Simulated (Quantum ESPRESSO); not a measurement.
# Tuning a hybrid functional on ZnSe (Stilleite)

Aim: the gap of ZnSe (Stilleite) for a series of mixing parameters, and the slope.

Main program and level: Quantum ESPRESSO 7.5; DFT PBE, scalar-relativistic, plane waves, PseudoDojo norm-conserving pseudopotentials, table sr-pbe-0.4.1-standard, in the first sound run; inputs show where later runs differ.

Report form: the programs' logs are mostly left out.

### 1. Set-up

The structure is cubic, space group F-43m (No. 216). Conventional cell: a = 5.668 Å, b = 5.668 Å, c = 5.668 Å, α = 90.00°, β = 90.00°, γ = 90.00°. Nearest to Zn lie 4 Se at 2.45 Å. Nearest to Se lie 4 Zn at 2.45 Å. Farther neighbours and most contacts between anions are not listed.

### 2. Ground state

The semilocal ground state, on a finer mesh, as the point of departure.

Input file scf.in:

```
&control
   calculation = 'scf'
   prefix = 'x'
   outdir = './tmp'
   pseudo_dir = './pseudo'
   tprnfor = .true.
   tstress = .true.
/
&system
   ibrav = 0
   nat = 2
   ntyp = 2
   ecutwfc = 86.0
   occupations = 'fixed'
   nbnd = 20
/
&electrons
   conv_thr = 1.0d-12
   mixing_beta = 0.7
   electron_maxstep = 100
/
ATOMIC_SPECIES
 Zn     65.3800  Zn.upf
 Se     78.9710  Se.upf
CELL_PARAMETERS angstrom
     0.000000000    2.833800000    2.833800000
     2.833800000    0.000000000    2.833800000
     2.833800000    2.833800000    0.000000000
ATOMIC_POSITIONS crystal
 Zn     0.000000000   0.000000000   0.000000000
 Se     0.750000000   0.750000000   0.750000000
K_POINTS automatic
 8 8 8 0 0 0
```

Launch:

```sh
> OMP_NUM_THREADS=1 mpirun -n 4 pw.x -nk 4 -in scf.in > scf.out
```

Elapsed: 12 s, on 4 MPI ranks of Intel Xeon Platinum 8375C at 2.90GHz (Ice Lake), shared host; peak memory 0.09 GiB.

Numbers from this step:

* free energy: -8988.7375 eV
* energy per atom: -4494.3687 eV
* volume per atom: 22.76 Å³
* pressure: 2.022 GPa
* gap on the ground-state mesh: 1.290 eV

At this level the gap is 1.29 eV on the k-mesh of the self-consistent run, which can miss the band edges.

### 3. Hybrid run, α = 0.01

A share α of the semilocal exchange (in the screened form, of its short-range part) is replaced by exact exchange; cell, mesh and files are the same in all hybrid runs, which are listed by α.

This step: DFT HSE-type hybrid, scalar-relativistic, plane waves, PseudoDojo norm-conserving pseudopotentials, table sr-pbe-0.4.1-standard (Quantum ESPRESSO 7.5).

scf.in: that of step 2 with these lines changed.

```diff
@@ -5,4 +5,4 @@
    pseudo_dir = './pseudo'
-   tprnfor = .true.
-   tstress = .true.
+   tprnfor = .false.
+   tstress = .false.
 /
@@ -13,7 +13,13 @@
    ecutwfc = 86.0
+   input_dft = 'hse'
    occupations = 'fixed'
    nbnd = 20
+   nqx1 = 3
+   nqx2 = 3
+   nqx3 = 3
+   ecutfock = 129
+   exx_fraction = 0.01
 /
 &electrons
-   conv_thr = 1.0d-12
+   conv_thr = 1.0d-08
    mixing_beta = 0.7
@@ -32,2 +38,2 @@
 K_POINTS automatic
- 8 8 8 0 0 0
+ 6 6 6 0 0 0
```

It took 93 s on 4 MPI ranks; peak memory 1.2 GiB; 6.2 min of CPU time.

This step gave:

* free energy: -8984.2105 eV
* energy per atom: -4492.1053 eV
* gap on the mesh of this run: 1.335 eV

At α = 0.01 the gap is 1.335 eV.

### 4. Hybrid run, α = 0.05

Against step 3, at the same geometry, the exact exchange changes.

scf.in: that of step 3 with these lines changed.

```diff
@@ -20,3 +20,3 @@
    ecutfock = 129
-   exx_fraction = 0.01
+   exx_fraction = 0.05
 /
```

Run time: 1.9 min. Hardware: 4 MPI ranks; peak memory 1.2 GiB.

At α = 0.05 the gap is 1.525 eV, +190 meV from α = 0.01.

### 5. Hybrid run, α = 0.1

Against step 4, at the same geometry, the exact exchange changes.

scf.in: that of step 4 with these lines changed.

```diff
@@ -20,3 +20,3 @@
    ecutfock = 129
-   exx_fraction = 0.05
+   exx_fraction = 0.1
 /
```

It took 2 min on 4 MPI ranks; peak memory 1.2 GiB; 8 min of CPU time.

At α = 0.1 the gap is 1.768 eV, +243 meV from α = 0.05.

### 6. Hybrid run, α = 0.15

The geometry of step 5 again, with the exact exchange changed.

scf.in: that of step 5 with these lines changed.

```diff
@@ -20,3 +20,3 @@
    ecutfock = 129
-   exx_fraction = 0.1
+   exx_fraction = 0.15
 /
```

Elapsed: 2.4 min, on 4 MPI ranks; peak memory 1.2 GiB; 9.6 min of CPU time.

At α = 0.15 the gap is 2.017 eV, +249 meV from α = 0.1.

### 7. Hybrid run, α = 0.2

The geometry of step 6 again, with the exact exchange changed.

scf.in: that of step 6 with these lines changed.

```diff
@@ -20,3 +20,3 @@
    ecutfock = 129
-   exx_fraction = 0.15
+   exx_fraction = 0.2
 /
```

Run time: 2.5 min. Hardware: 4 MPI ranks; peak memory 1.2 GiB; 10 min of CPU time.

At α = 0.2 the gap is 2.271 eV, +254 meV from α = 0.15.

### 8. Hybrid run, α = 0.25

Against step 7, at the same geometry, the exact exchange changes.

scf.in: that of step 7 with these lines changed.

```diff
@@ -20,3 +20,3 @@
    ecutfock = 129
-   exx_fraction = 0.2
+   exx_fraction = 0.25
 /
```

Run time: 2.9 min. Hardware: 4 MPI ranks; peak memory 1.2 GiB.

At α = 0.25 the gap is 2.531 eV, +260 meV from α = 0.2.

### 9. Hybrid run, α = 0.3

The geometry of step 8 again, with the exact exchange changed.

scf.in: that of step 8 with these lines changed.

```diff
@@ -20,3 +20,3 @@
    ecutfock = 129
-   exx_fraction = 0.25
+   exx_fraction = 0.3
 /
```

It took 3 min on 4 MPI ranks; peak memory 1.2 GiB; 12 min of CPU time.

At α = 0.3 the gap is 2.796 eV, +265 meV from α = 0.25.

### 10. Hybrid run, α = 0.35

Against step 9, at the same geometry, the exact exchange changes.

scf.in: that of step 9 with these lines changed.

```diff
@@ -20,3 +20,3 @@
    ecutfock = 129
-   exx_fraction = 0.3
+   exx_fraction = 0.35
 /
```

Run time: 3 min. Hardware: 4 MPI ranks; peak memory 1.2 GiB.

At α = 0.35 the gap is 3.066 eV, +270 meV from α = 0.3.

### 11. Hybrid run, α = 0.4

Against step 10, at the same geometry, the exact exchange changes.

scf.in: that of step 10 with these lines changed.

```diff
@@ -20,3 +20,3 @@
    ecutfock = 129
-   exx_fraction = 0.35
+   exx_fraction = 0.4
 /
```

Wall time 3.5 min (4 MPI ranks); peak memory 1.2 GiB.

At α = 0.4 the gap is 3.341 eV, +275 meV from α = 0.35.

### 12. Hybrid run, α = 0.45

The geometry of step 11 again, with the exact exchange changed.

scf.in: that of step 11 with these lines changed.

```diff
@@ -20,3 +20,3 @@
    ecutfock = 129
-   exx_fraction = 0.4
+   exx_fraction = 0.45
 /
```

It took 3.3 min on 4 MPI ranks; peak memory 1.2 GiB; 13 min of CPU time.

At α = 0.45 the gap is 3.620 eV, +280 meV from α = 0.4.

### 13. Results

```json
{"α = 0.01": "gap 1.335 eV", "α = 0.05": "gap 1.525 eV", "α = 0.1": "gap 1.768 eV", "α = 0.15": "gap 2.017 eV", "α = 0.2": "gap 2.271 eV", "α = 0.25": "gap 2.531 eV", "α = 0.3": "gap 2.796 eV", "α = 0.35": "gap 3.066 eV", "α = 0.4": "gap 3.341 eV", "α = 0.45": "gap 3.620 eV"}
```

The gap grows almost linearly with the share α of exact exchange: E_g = 1.25 eV + 5.19 eV · α, with a largest miss of 30 meV. The exchange is screened beyond 1/ω with ω = 0.106 per bohr, so only its short-range part is mixed in. The gap is read on the 6×6×6 mesh, with exchange summed on 3×3×3 points; an extremum off the mesh would lower it, and a coarse exchange sum shifts gap and slope. Total energies of these runs are not comparable with the semilocal one. The pseudopotentials and their core corrections were made with PBE. Spin–orbit coupling is left out.

[Launcher and loader lines and one remark on files are left out of these logs.]

[Logs are printed without paths, hosts, clocks, repeated set-up lines and the standing remarks that a program may print on its own settings, such as how far it seeks lower states.]

[Hosts, paths, dates, database ids (printed as entryN), source tags and the programs' standing remarks are cut or masked in the printed files.]
